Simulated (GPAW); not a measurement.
## A GW chain in GPAW: CaC2 (C2/m)

How does a plane-wave GW calculation on CaC2 (C2/m) run from the first input to the gap?

Program: GPAW 26.7.0. Level of theory: LDA and many-body steps on it, plane waves. Results are calculated unless marked as measured.

## (1) Starting point

It takes space group C2/m (No. 12, monoclinic). Conventional cell: a = 7.158 Å, b = 3.831 Å, c = 7.416 Å, α = 90.00°, β = 106.97°, γ = 90.00°. Nearest to Ca lie 9 C at 2.57 to 2.92 Å. Nearest to C lie 1 C at 1.25 Å and 4 Ca at 2.61 to 2.77 Å. Nearest to C lie 1 C at 1.25 Å and 5 Ca at 2.57 to 2.92 Å. Farther neighbours are not listed.

Coordinates:

```
Ca C
1.0
     3.57890   -1.91529    0.00000
     3.57890    1.91529    0.00000
    -2.16425    0.00000    7.09293
Ca C
2 4
Cartesian
  4.0769 0.0000 5.3446
  0.9166 0.0000 1.7483
  -0.6542 0.0000 4.0026
  5.6478 0.0000 3.0903
  3.1082 0.0000 0.4132
  1.8853 0.0000 6.6798
```

The cell and positions are those that the Materials Project relaxed with its own functionals (PBE, PBE+U or r2SCAN), kept fixed.

## (2) Ground state

This step: GPAW 26.7.0; DFT, LDA, plane waves, PAW.

The ground-state density comes first.

run.py

```python
import json
import numpy as np
from gpaw.mpi import world
from ase import Atoms
from gpaw import GPAW, PW, FermiDirac

atoms = Atoms(['Ca', 'Ca', 'C', 'C', 'C', 'C'],
    cell=[[3.5788989333, -1.9152936250, 0.0000000000],
      [3.5788989333, 1.9152936250, 0.0000000000],
      [-2.1642492833, 0.0000000000, 7.0929296546]],
    scaled_positions=[[0.7974093300, 0.7974093300, 0.7535103500],
      [0.2025906700, 0.2025906700, 0.2464896500],
      [0.0792224300, 0.0792224300, 0.5643075300],
      [0.9207775700, 0.9207775700, 0.4356924700],
      [0.4518578900, 0.4518578900, 0.0582502100],
      [0.5481421100, 0.5481421100, 0.9417497900]],
    pbc=(True, True, True))
calc = GPAW(mode=PW(600),
    xc='LDA',
    kpts={'size': (8, 8, 4), 'gamma': True},
    occupations=FermiDirac(0.001),
    nbands=-9,
    convergence={'density': 1e-6, 'bands': -3},
    maxiter=100,
    txt='gs.txt')
atoms.calc = calc
res = {'energy': atoms.get_potential_energy()}
kpts = calc.get_ibz_k_points()
res['kpts'] = kpts
res['eigenvalues'] = [calc.get_eigenvalues(kpt=k) for k in range(len(kpts))]
res['n_electrons'] = calc.get_number_of_electrons()
calc.write('gs.gpw')

if world.rank == 0:
    with open('result.json', 'w') as f:
        json.dump(res, f, default=lambda x: x.tolist())
```

The run is started by

```sh
$ mpirun -n 4 gpaw python run.py
```

Log:

```text
__  _  _
 | _ |_)|_||  |
 |__||  | ||/\| - 26.7.0

Input parameters:
  mode=PW(ecut=600.0),
  convergence={'density': 1e-06, 'bands': -3},
  kpts=MonkhorstPack(size=(8, 8, 4), gamma=True),
  maxiter=100,
  nbands=-9,
  occupations=Occupations(name='fermi-dirac', width=0.001, fixmagmom=False),
  xc=XC(name='LDA')
  [... matrices ...]
Diagonalizing LCAO Hamiltonian
Converting LCAO to pw mode

             C
                  Ca

       C
                      C

           Ca
                C

Atoms  # Å, Bohr magnetons
|   | symbol |         x |         y |        z |    initial magnetic moments |
| 0 |     Ca |  4.076911 | -0.000000 | 5.344596 | ( 0.0000,  0.0000,  0.0000) |
| 1 |     Ca |  0.916638 |  0.000000 | 1.748334 | ( 0.0000,  0.0000,  0.0000) |
| 2 |      C | -0.654244 | -0.000000 | 4.002594 | ( 0.0000,  0.0000,  0.0000) |
| 3 |      C |  5.647793 | -0.000000 | 3.090336 | ( 0.0000,  0.0000,  0.0000) |
| 4 |      C |  3.108239 |  0.000000 | 0.413165 | ( 0.0000,  0.0000,  0.0000) |
| 5 |      C |  1.885309 |  0.000000 | 6.679765 | ( 0.0000,  0.0000,  0.0000) |

Unit cell  # Å
| periodic |         x |         y |        z |  lengths |     angles |
|      yes |  3.578899 | -1.915294 | 0.000000 | 4.059171 | 104.910737 |
|      yes |  3.578899 |  1.915294 | 0.000000 | 4.059171 | 104.910737 |
|      yes | -2.164249 |  0.000000 | 7.092930 | 7.415769 |  56.308067 |

Number of symmetries: 4
Symmetry operations  # r_c * U_cc + t_c -> r_c
|   | kind |            matrix            |
| 0 |  E   |  1, 0, 0,  0, 1, 0,  0, 0, 1 |
| 1 |  σ   |  0, 1, 0,  1, 0, 0,  0, 0, 1 |
| 2 |  C2  |  0,-1, 0, -1, 0, 0,  0, 0,-1 |
| 3 |  i   | -1, 0, 0,  0,-1, 0,  0, 0,-1 |

BZ-sampling:
  Number of BZ points: 256
  Number of IBZ points: 78

  Monkhorst-Pack size: [8, 8, 4]
  Monkhorst-Pack shift: [0.0625, 0.0625, 0.125]

K-points  # in reciprocal-cell coordinates
|     |                                coordinates |     weight |
|   0 | (  0.00000000,   0.00000000,   0.00000000) | 0.00390625 |
|   1 | (  0.00000000,   0.00000000,   0.25000000) | 0.00781250 |
|   2 | (  0.00000000,   0.00000000,   0.50000000) | 0.00390625 |
|   3 | (  0.12500000,  -0.12500000,   0.00000000) | 0.00781250 |
|   4 | (  0.12500000,  -0.12500000,   0.25000000) | 0.01562500 |
|   5 | (  0.12500000,  -0.12500000,   0.50000000) | 0.00781250 |
|   6 | (  0.12500000,   0.00000000,  -0.25000000) | 0.01562500 |
|   7 | (  0.12500000,   0.00000000,   0.00000000) | 0.01562500 |
|   8 | (  0.12500000,   0.00000000,   0.25000000) | 0.01562500 |
|   9 | (  0.12500000,   0.00000000,   0.50000000) | 0.01562500 |
| ... |                                            |            |
|  77 | (  0.50000000,   0.50000000,   0.50000000) | 0.00390625 |

Plane wave coefficients: 3265
Cutoff: 600.0 eV

Spin-components: 1 (collinear spins)
Bands:           27
Projectors:      30
Spin-degeneracy: 2
Datatype:        complex128

  Storage: CPU
  Wave functions: 109_545_696 bytes (27_386_424 per core)
  Projectors: 101_431_200 bytes (25_357_800 per core)
  [... matrices ...]
Parallelization:
  kpt:    4
  domain: 1
  band:   1

Density:
  Valence electrons: 36.0
  Components: 1
  Grid points: [24 24 42]
  Charge: 0.0  # |e|

Potential:
  Grid points: [24 24 42]

species:
  Ca:
    name:    Calcium
    Z:       20.0
    valence: 10
    core:    10
    charge:  0.0  # [|e|]
    compensation charges:
      type: gauss
      rc: 0.37  # [Å]
      lmax: 2
    cutoffs:
      filter: 2.10  # [Å]
      core: 1.17  # [Å]
    projectors
    | kind |    occ | energy [eV] | rcut [Å] |
    |   3s |  2.000 |     -46.826 |    1.175 |
    |   4s |  2.000 |      -3.864 |    1.175 |
    |   3p |  6.000 |     -27.986 |    1.154 |
    |    p |        |      -0.774 |    1.154 |
    |    d |        |       0.000 |    0.937 |

    Using partial waves for Ca as LCAO basis

  C:
    name:    Carbon
    Z:       6.0
    valence: 4
    core:    2
    charge:  0.0  # [|e|]
    compensation charges:
      type: gauss
      rc: 0.20  # [Å]
      lmax: 2
    cutoffs:
      filter: 1.14  # [Å]
      core: 1.14  # [Å]
    projectors
    | kind |    occ | energy [eV] | rcut [Å] |
    |   2s |  2.000 |     -13.639 |    0.635 |
    |   2p |  2.000 |      -5.414 |    0.635 |
    |    s |        |      13.573 |    0.635 |
    |    p |        |      21.797 |    0.635 |
    |    d |        |       0.000 |    0.635 |

    Using partial waves for C as LCAO basis

Reference energy: -41008.035860  # eV

eigensolver:
  PPCG
  Converge bands: -3
  niter=2

density mixing:
  MSR1-Mixer
  Pratt-step length: 0.05
  Maximum mixing coefficient: 0.75
  Old densities: 10
  SVD Regularization: 0.005
  Good broyden scale: 1.0
  Trust region scale: 1.0
  Backstep threshold: 4.0
  History deletion threshold: 6.0
  Fourier metric: weight=20.0, sigma=0.015

occupation numbers:
  Fermi-Dirac:
    width: 0.0010  # eV

poisson solver:
  ecut: 4800.0  # eV

xc functional:
  name: None

Initialization done in: 2.482 s

convergence criteria:
- Maximum integral of absolute [dens]ity change: 1e-06 electrons / valence electron
- Maximum [total energy] change in last 3 cyles: 0.0005 eV / valence electron
- Maximum integral of absolute [eigenst]ate change: 4e-08 eV^2 / valence electron
maximum number of iterations: 100

SCF iterations
|iter     |     time |      energy | eigst |  dens |
|iter:   1|  |  -49.260691 | +0.83 |       |
|iter:   2|  |  -48.318639 | +0.15 | -0.89 |
|iter:   3|  |  -44.568305 | +0.14 | -0.94 |
|iter:   4|  |  -44.559081 | -0.77 | -1.62 |
|iter:   5|  |  -44.558242c| -1.26 | -2.00 |
|iter:   6|  |  -44.558271c| -1.52 | -2.86 |
|iter:   7|  |  -44.558295c| -2.01 | -3.19 |
|iter:   8|  |  -44.558295c| -2.60 | -3.83 |
|iter:   9|  |  -44.558295c| -3.15 | -4.42 |
|iter:  10|  |  -44.558295c| -3.17 | -5.12 |
|iter:  11|  |  -44.558295c| -3.68 | -5.75 |
|iter:  12|  |  -44.558295c| -3.96 | -6.43c|
|iter:  13|  |  -44.558295c| -4.22 | -7.11c|
|iter:  14|  |  -44.558295c| -4.54 | -7.65c|
|iter:  15|  |  -44.558295c| -4.76 | -8.54c|
|iter:  16|  |  -44.558295c| -4.90 | -9.13c|
|iter:  17|  |  -44.558295c| -5.07 | -9.75c|
|iter:  18|  |  -44.558295c| -5.23 |-10.44c|
|iter:  19|  |  -44.558295c| -5.76 |-10.91c|
|iter:  20|  |  -44.558295c| -6.11 |-11.69c|
|iter:  21|  |  -44.558295c| -6.24 |-12.27c|
|iter:  22|  |  -44.558295c| -6.36 |-12.69c|
|iter:  23|  |  -44.558295c| -6.47 |-13.11c|
|iter:  24|  |  -44.558295c| -6.52 |-13.41c|
|iter:  25|  |  -44.558295c| -6.62 |-13.75c|
|iter:  26|  |  -44.558295c| -6.69 |-14.06c|
|iter:  27|  |  -44.558295c| -6.76 |-14.36c|
[...]
|iter:  31|  |  -44.558295c| -7.06 |-14.96c|
|iter:  32|  |  -44.558295c| -7.13 |-14.87c|
|iter:  33|  |  -44.558295c| -7.18 |-15.05c|
|iter:  34|  |  -44.558295c| -7.27 |-15.03c|
|iter:  35|  |  -44.558295c| -7.36 |-15.07c|
|iter:  36|  |  -44.558295c| -7.44c|-15.16c|

Converged in 36 steps
SCF loop duration: 60.462 s (1.679 s/step)
Energy contributions relative to reference atoms: (reference = -41008.035860)
  [... matrices ...]
Energy contributions:
  Kinetic:          34.781217
  Coulomb:         -32.638384
  Zero:             -1.147607
  External:          0.000000
  Xc:              -45.553520
  Entropy:          -0.000000
  Spinorbit:         0.000000
  ----------------------------
  Free energy:     -44.558295
  Extrapolated:    -44.558295

dipole moment: (0.000006, 0.000000, 0.000008)  # |e|*Ang

Fermi level: 3.228
Eigenvalues  # (at kpt = [0.000, 0.000, 0.000])
| band index |      eig [eV] | occ [0-2] |
|          0 |       -35.744 |     2.000 |
|        ... |               |           |
|         10 |        -1.734 |     2.000 |
|         11 |         0.184 |     2.000 |
|         12 |         0.281 |     2.000 |
|         13 |         1.186 |     2.000 |
|         14 |         1.416 |     2.000 |
|         15 |         1.524 |     2.000 |
|         16 |         1.805 |     2.000 |
|         17 |         1.962 |     2.000 |
|         18 |         5.311 |     0.000 |
[...]
|         22 |         7.688 |     0.000 |
|         23 |         8.360 |     0.000 |
|         24 |         8.733 |     0.000 |
|         25 |         8.940 |     0.000 |
|         26 |         9.080 |     0.000 |

Gap: 2.120 eV
Transition (v -> c):
  (s=0, k=56, n=17, [0.38, 0.38, -0.25]) -> (s=0, k=62, n=18, [0.50, 0.00, 0.50])
Direct/indirect transitions are different
Direct gap: 2.634 eV
Transition at: (s=0, k=62, n=17, [0.50, 0.00, 0.50])
# Writing to gs.gpw (mode='')
  [... matrices ...]
```

Run time: 65 s. Hardware: 4 MPI ranks of Intel Xeon Platinum 8375C at 2.90GHz (Ice Lake), shared host; peak memory 0.9 GiB.

This step gave:

```
total energy               : -44.56 eV
gap                        : 2.120 eV
k of the valence top       : 0.375, 0.375, -0.25
k of the conduction bottom : 0.5, 0, 0.5
least direct gap           : 2.634 eV
```

The gap is indirect, with the least direct gap 0.51 eV higher.

## (3) Bands along the symmetry lines

The cheap functional maps the bands first; the places of the edges decide which points the dearer methods must see.

run.py

```python
import json
import numpy as np
from gpaw.mpi import world
from gpaw import GPAW

path = [[0.000000, 0.000000, 0.000000],
    [-0.041033, 0.041033, 0.000000],
    [-0.082066, 0.082066, 0.000000],
    [-0.123100, 0.123100, 0.000000],
    [-0.164133, 0.164133, 0.000000],
    [-0.205166, 0.205166, 0.000000],
    [-0.246199, 0.246199, 0.000000],
    [-0.287233, 0.287233, 0.000000],
    [-0.328266, 0.328266, -0.000000],
    [-0.671734, -0.328266, 0.000000],
    [-0.650267, -0.349733, 0.000000],
    [-0.628801, -0.371199, 0.000000],
    [-0.607334, -0.392666, 0.000000],
    [-0.585867, -0.414133, 0.000000],
    [-0.564400, -0.435600, 0.000000],
    [-0.542934, -0.457066, 0.000000],
    [-0.521467, -0.478533, 0.000000],
    [-0.500000, -0.500000, 0.000000],
    [-0.437500, -0.437500, 0.000000],
    [-0.375000, -0.375000, 0.000000],
    [-0.312500, -0.312500, 0.000000],
    [-0.250000, -0.250000, 0.000000],
    [-0.187500, -0.187500, 0.000000],
    [-0.125000, -0.125000, 0.000000],
    [-0.062500, -0.062500, 0.000000],
    [0.000000, 0.000000, 0.000000],
    [-0.062500, -0.062500, 0.062500],
    [-0.125000, -0.125000, 0.125000],
    [-0.187500, -0.187500, 0.187500],
    [-0.250000, -0.250000, 0.250000],
    [-0.312500, -0.312500, 0.312500],
    [-0.375000, -0.375000, 0.375000],
    [-0.437500, -0.437500, 0.437500],
    [-0.500000, -0.500000, 0.500000],
    [-0.524223, -0.475777, 0.500000],
    [-0.548445, -0.451555, 0.500000],
    [-0.572668, -0.427332, 0.500000],
    [-0.596890, -0.403110, 0.500000],
    [-0.621113, -0.378887, 0.500000],
    [-0.645336, -0.354664, 0.500000],
    [-0.669558, -0.330442, 0.500000],
    [-0.693781, -0.306219, 0.500000],
    [-0.306219, 0.306219, 0.500000],
    [-0.267942, 0.267942, 0.500000],
    [-0.229664, 0.229664, 0.500000],
    [-0.191387, 0.191387, 0.500000],
    [-0.153110, 0.153110, 0.500000],
    [-0.114832, 0.114832, 0.500000],
    [-0.076555, 0.076555, 0.500000],
    [-0.038277, 0.038277, 0.500000],
    [0.000000, 0.000000, 0.500000],
    [0.000000, 0.000000, 0.437500],
    [0.000000, 0.000000, 0.375000],
    [0.000000, 0.000000, 0.312500],
    [0.000000, 0.000000, 0.250000],
    [0.000000, 0.000000, 0.187500],
    [0.000000, 0.000000, 0.125000],
    [0.000000, 0.000000, 0.062500],
    [0.000000, 0.000000, 0.000000],
    [-0.500000, 0.000000, 0.500000],
    [-0.437500, 0.000000, 0.437500],
    [-0.375000, 0.000000, 0.375000],
    [-0.312500, 0.000000, 0.312500],
    [-0.250000, 0.000000, 0.250000],
    [-0.187500, 0.000000, 0.187500],
    [-0.125000, 0.000000, 0.125000],
    [-0.062500, 0.000000, 0.062500],
    [0.000000, 0.000000, 0.000000],
    [-0.062500, 0.000000, 0.000000],
    [-0.125000, 0.000000, 0.000000],
    [-0.187500, 0.000000, 0.000000],
    [-0.250000, 0.000000, 0.000000],
    [-0.312500, 0.000000, 0.000000],
    [-0.375000, 0.000000, 0.000000],
    [-0.437500, 0.000000, 0.000000],
    [-0.500000, 0.000000, -0.000000]]
calc = GPAW('gs.gpw').fixed_density(kpts=path,
    symmetry='off',
    nbands=28,
    convergence={'bands': 24},
    txt='bands.txt')
res = {}
kpts = calc.get_ibz_k_points()
res['kpts'] = kpts
res['eigenvalues'] = [calc.get_eigenvalues(kpt=k) for k in range(len(kpts))]
res['n_electrons'] = calc.get_number_of_electrons()

if world.rank == 0:
    with open('result.json', 'w') as f:
        json.dump(res, f, default=lambda x: x.tolist())
```

The run is started by

```sh
$ mpirun -n 4 gpaw python run.py
```

Log:

```text
Diagonalizing LCAO Hamiltonian
Converting LCAO to pw mode
convergence criteria:
- Maximum integral of absolute [eigenst]ate change: 4e-08 eV^2 / valence electron
maximum number of iterations: 100

SCF iterations
|iter     |     time |      energy | eigst |  dens |
|iter:   1|  |             | +0.97 |       |
|iter:   2|  |             | +0.34 |       |
|iter:   3|  |             | -0.27 |       |
[...]
|iter:  44|  |             | -7.24 |       |
|iter:  45|  |             | -7.34 |       |
|iter:  46|  |             | -7.48c|       |
SCF steps: 46
  __  _  _
 | _ |_)|_||  |
 |__||  | ||/\| - 26.7.0

Input parameters:
  mode=PW(ecut=600.0),
  convergence={'bands': 24},
  gpts=array([24, 24, 42]),
  kpts=KPoints(kpts=array([[ 0.      ,  0.      ,  0.      ],
         [-0.041033,  0.041033,  0.      ],
         [-0.082066,  0.082066,  0.      ],
         [-0.1231  ,  0.1231  ,  0.      ],
         [-0.164133,  0.164133,  0.      ],
[...]
[-0.5644  , -0.4356  ,  0.      ],
[...]
[-0.5     , -0.5     ,  0.      ],
[...]
[ 0.      ,  0.      ,  0.      ],
[...]
[-0.076555,  0.076555,  0.5     ],
         [-0.038277,  0.038277,  0.5     ],
         [ 0.      ,  0.      ,  0.5     ],
         [ 0.      ,  0.      ,  0.4375  ],
[...]
[ 0.      ,  0.      ,  0.      ],
[...]
[ 0.      ,  0.      ,  0.      ],
[...]
[-0.375   ,  0.      ,  0.      ],
         [-0.4375  ,  0.      ,  0.      ],
         [-0.5     ,  0.      , -0.      ]])),
  maxiter=100,
  nbands=28,
  occupations=Occupations(name='fermi-dirac', width=0.001, fixmagmom=False),
  parallel={},
  symmetry=Symmetry(point_group=False, time_reversal=False),
  xc=XC(name='LDA')
```

The job ended after 74 s (4 MPI ranks; peak memory 0.99 GiB; 4.9 min of CPU time).

Numbers from this step:

- gap: 2.148 eV
- k of the valence top: -0.3125, -0.3125, 0.3125
- k of the conduction bottom: -0.5, 0, 0.5
- least direct gap: 2.634 eV

The gap is 2.148 eV, +0.028 eV from the run before at this level.

The electronic bands at the labelled points (eV, zero at the top of the highest filled band):

```
     point  band 15  band 16  band 17  band 18  band 19  band 20  band 21  band 22
         Γ    -0.85    -0.75    -0.47    -0.31     3.04     3.94     4.82     4.84
   halfway    -1.25    -1.10    -0.41    -0.32     3.79     3.92     4.25     4.62
         C    -1.68    -1.53    -0.44    -0.05     4.23     4.30     5.27     5.50
jump to C2    -1.68    -1.53    -0.44    -0.05     4.23     4.30     5.27     5.50
   halfway    -1.50    -1.24    -0.53    -0.06     4.34     5.07     5.25     5.60
        Y2    -1.21    -0.84    -0.58    -0.13     3.93     5.27     5.35     5.98
   halfway    -1.07    -0.70    -0.44    -0.06     3.95     4.70     4.72     5.47
         Γ    -0.85    -0.75    -0.47    -0.31     3.04     3.94     4.82     4.84
   halfway    -1.13    -0.62    -0.45    -0.04     4.25     4.51     4.89     5.00
        M2    -1.18    -0.88    -0.15    -0.04     4.41     4.87     5.43     6.14
   halfway    -1.41    -1.25    -0.22    -0.09     4.81     4.85     5.18     5.45
         D    -1.54    -1.35    -0.32    -0.26     3.58     4.43     4.96     5.98
jump to D2    -1.54    -1.35    -0.32    -0.26     3.58     4.43     4.96     5.98
   halfway    -1.17    -1.07    -0.49    -0.28     2.91     3.63     4.57     5.70
         A    -0.89    -0.59    -0.29    -0.26     3.57     3.90     4.69     4.73
   halfway    -1.01    -0.58    -0.43    -0.28     3.21     4.20     4.43     4.88
         Γ    -0.85    -0.75    -0.47    -0.31     3.04     3.94     4.82     4.84
jump to L2    -1.18    -0.99    -0.61    -0.49     2.15     4.27     5.65     6.22
   halfway    -1.14    -0.92    -0.50    -0.25     3.33     3.92     4.76     4.94
         Γ    -0.85    -0.75    -0.47    -0.31     3.04     3.94     4.82     4.84
   halfway    -1.05    -0.93    -0.49    -0.31     3.26     4.01     4.79     4.90
        V2    -1.22    -1.13    -0.46    -0.27     3.11     3.62     4.81     5.84
```

## (4) Empty states on the mesh, 4×4×2 mesh, 65 bands

The sums over transitions need many empty states on a uniform mesh; this step solves for them.

run.py

```python
import json
import numpy as np
from gpaw.mpi import world
from gpaw import GPAW

calc = GPAW('gs.gpw').fixed_density(kpts={'size': (4, 4, 2), 'gamma': True},
    nbands=75,
    convergence={'bands': 65},
    txt='nscf.txt')
calc.write('full.gpw', mode='all')
res = {}
kpts = calc.get_ibz_k_points()
res['kpts'] = kpts
res['eigenvalues'] = [calc.get_eigenvalues(kpt=k) for k in range(len(kpts))]
res['n_electrons'] = calc.get_number_of_electrons()

if world.rank == 0:
    with open('result.json', 'w') as f:
        json.dump(res, f, default=lambda x: x.tolist())
```

The run is started by

```sh
$ mpirun -n 4 gpaw python run.py
```

Log:

```text
Diagonalizing LCAO Hamiltonian
Converting LCAO to pw mode
convergence criteria:
- Maximum integral of absolute [eigenst]ate change: 4e-08 eV^2 / valence electron
maximum number of iterations: 100

SCF iterations
|iter     |     time |      energy | eigst |  dens |
|iter:   1|  |             | +3.64 |       |
|iter:   2|  |             | +2.28 |       |
|iter:   3|  |             | +1.01 |       |
[...]
|iter:  13|  |             | -6.72 |       |
|iter:  14|  |             | -7.37 |       |
|iter:  15|  |             | -7.68c|       |
SCF steps: 15
  __  _  _
 | _ |_)|_||  |
 |__||  | ||/\| - 26.7.0

Input parameters:
  mode=PW(ecut=600.0),
  convergence={'bands': 65},
  gpts=array([24, 24, 42]),
  kpts=MonkhorstPack(size=(4, 4, 2), gamma=True),
  maxiter=100,
  nbands=75,
  occupations=Occupations(name='fermi-dirac', width=0.001, fixmagmom=False),
  parallel={},
  xc=XC(name='LDA')
# Writing to full.gpw (mode='all')
  [... matrices ...]

timing:  # [seconds]
  Total: 0.045  # ━━━━━━━━━━━━━━━━━━━━━━━━━━━━━━━━━━━━━━━━━━━━━━━━━━━━━━━━━━━
```

Run time: 19 s. Hardware: 4 MPI ranks; peak memory 0.91 GiB; 74 s of CPU time.

This step gave:

```yaml
gap: 2.191 eV
k_of_the_valence_top: 0.5, 0.5, 0.5
k_of_the_conduction_bottom: 0.5, 0, 0.5
least_direct_gap: 2.634 eV
k_points_computed: 14
lowest_point_of_the_top_converged_band_above_the_valence_top: 28.47 eV
```

On this mesh the gap is 2.191 eV. The earlier step found 2.120 eV, so this mesh misses an edge.

[end of part 1 of 2]

[Paths, hosts, dates, memory and timing lines, banners, echoed tables and standing remarks are left out of the program output.]

[Logs are printed without paths, hosts, clocks, repeated set-up lines and the standing remarks that a program may print on its own settings, such as how far it seeks lower states.]

[Runs of the session that timed out or met a known fault of the program may be left out.]

[Hosts, paths, dates, database ids (printed as entryN), source tags and the programs' standing remarks are cut or masked in the printed files.]
